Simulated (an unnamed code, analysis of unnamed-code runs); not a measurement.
Computed results, one entry a study.

### Migration in Ge3N4 (P6_3/m): Li_i hop between interstitial places, charge 0

The cell holds 57 atoms: 24 Ge, 32 N and 1 Li. Cell: a = 8.057 Å, b = 8.057 Å, c = 12.339 Å, α = 90.0°, β = 90.0°, γ = 120.0°. It derives from Ge3N4 (space group P6_3/m). Nearest the centre at fractional (0.997, 0.033, 0.456): Li57 at 0.90 Å, N28 at 2.19 Å, N23 at 2.32 Å, Ge15 at 2.64 Å, N26 at 2.68 Å, N39 at 2.71 Å, N25 at 2.83 Å, Ge19 at 2.94 Å.

| Property | Result |
| --- | --- |
| method | plane-wave PAW DFT, PBEsol; relaxation of all atoms of a defect supercell; PAW set soft_1 (and 2 further levels or steps) |
| program | unnamed code |
| settings of one run | cutoff 420 eV, 1×1×1 k-mesh, hop length ideal 1.21474 Å, PAW set soft 1 |
| cost | 10 runs, 27 min in all on 4 threads of Intel Xeon Platinum 8259CL at 2.50GHz (Skylake/Cascade Lake), shared host (the runs of this entry) |
| notes | The run is spin-polarised, with a total moment of 1.00 μB a cell (absolute 1.03). One k-point samples the zone, so gaps and level spacings can miss the band edges. Keep in mind: one k-point off the zone centre stands for the whole zone; periodic copies of the defect are only 8.1 Å apart; PBEsol makes the gap too small and tends to spread out bound carriers. |
| barrier forward | 0.02 eV |
| barrier backward | 0.01 eV |
| end less start | 0.01 eV |
| hop length | 1.40 Å |
| band iterations, as the log counts them | 5 |

The top of the band lies 0.02 eV above the start and 0.01 eV above the end. At the top Li57 stands 2.29 Å from its nearest N, 0.14 Å closer than at the start.

[Hosts, paths, dates, database ids (printed as entryN), source tags and the programs' standing remarks are cut or masked in the printed files.]
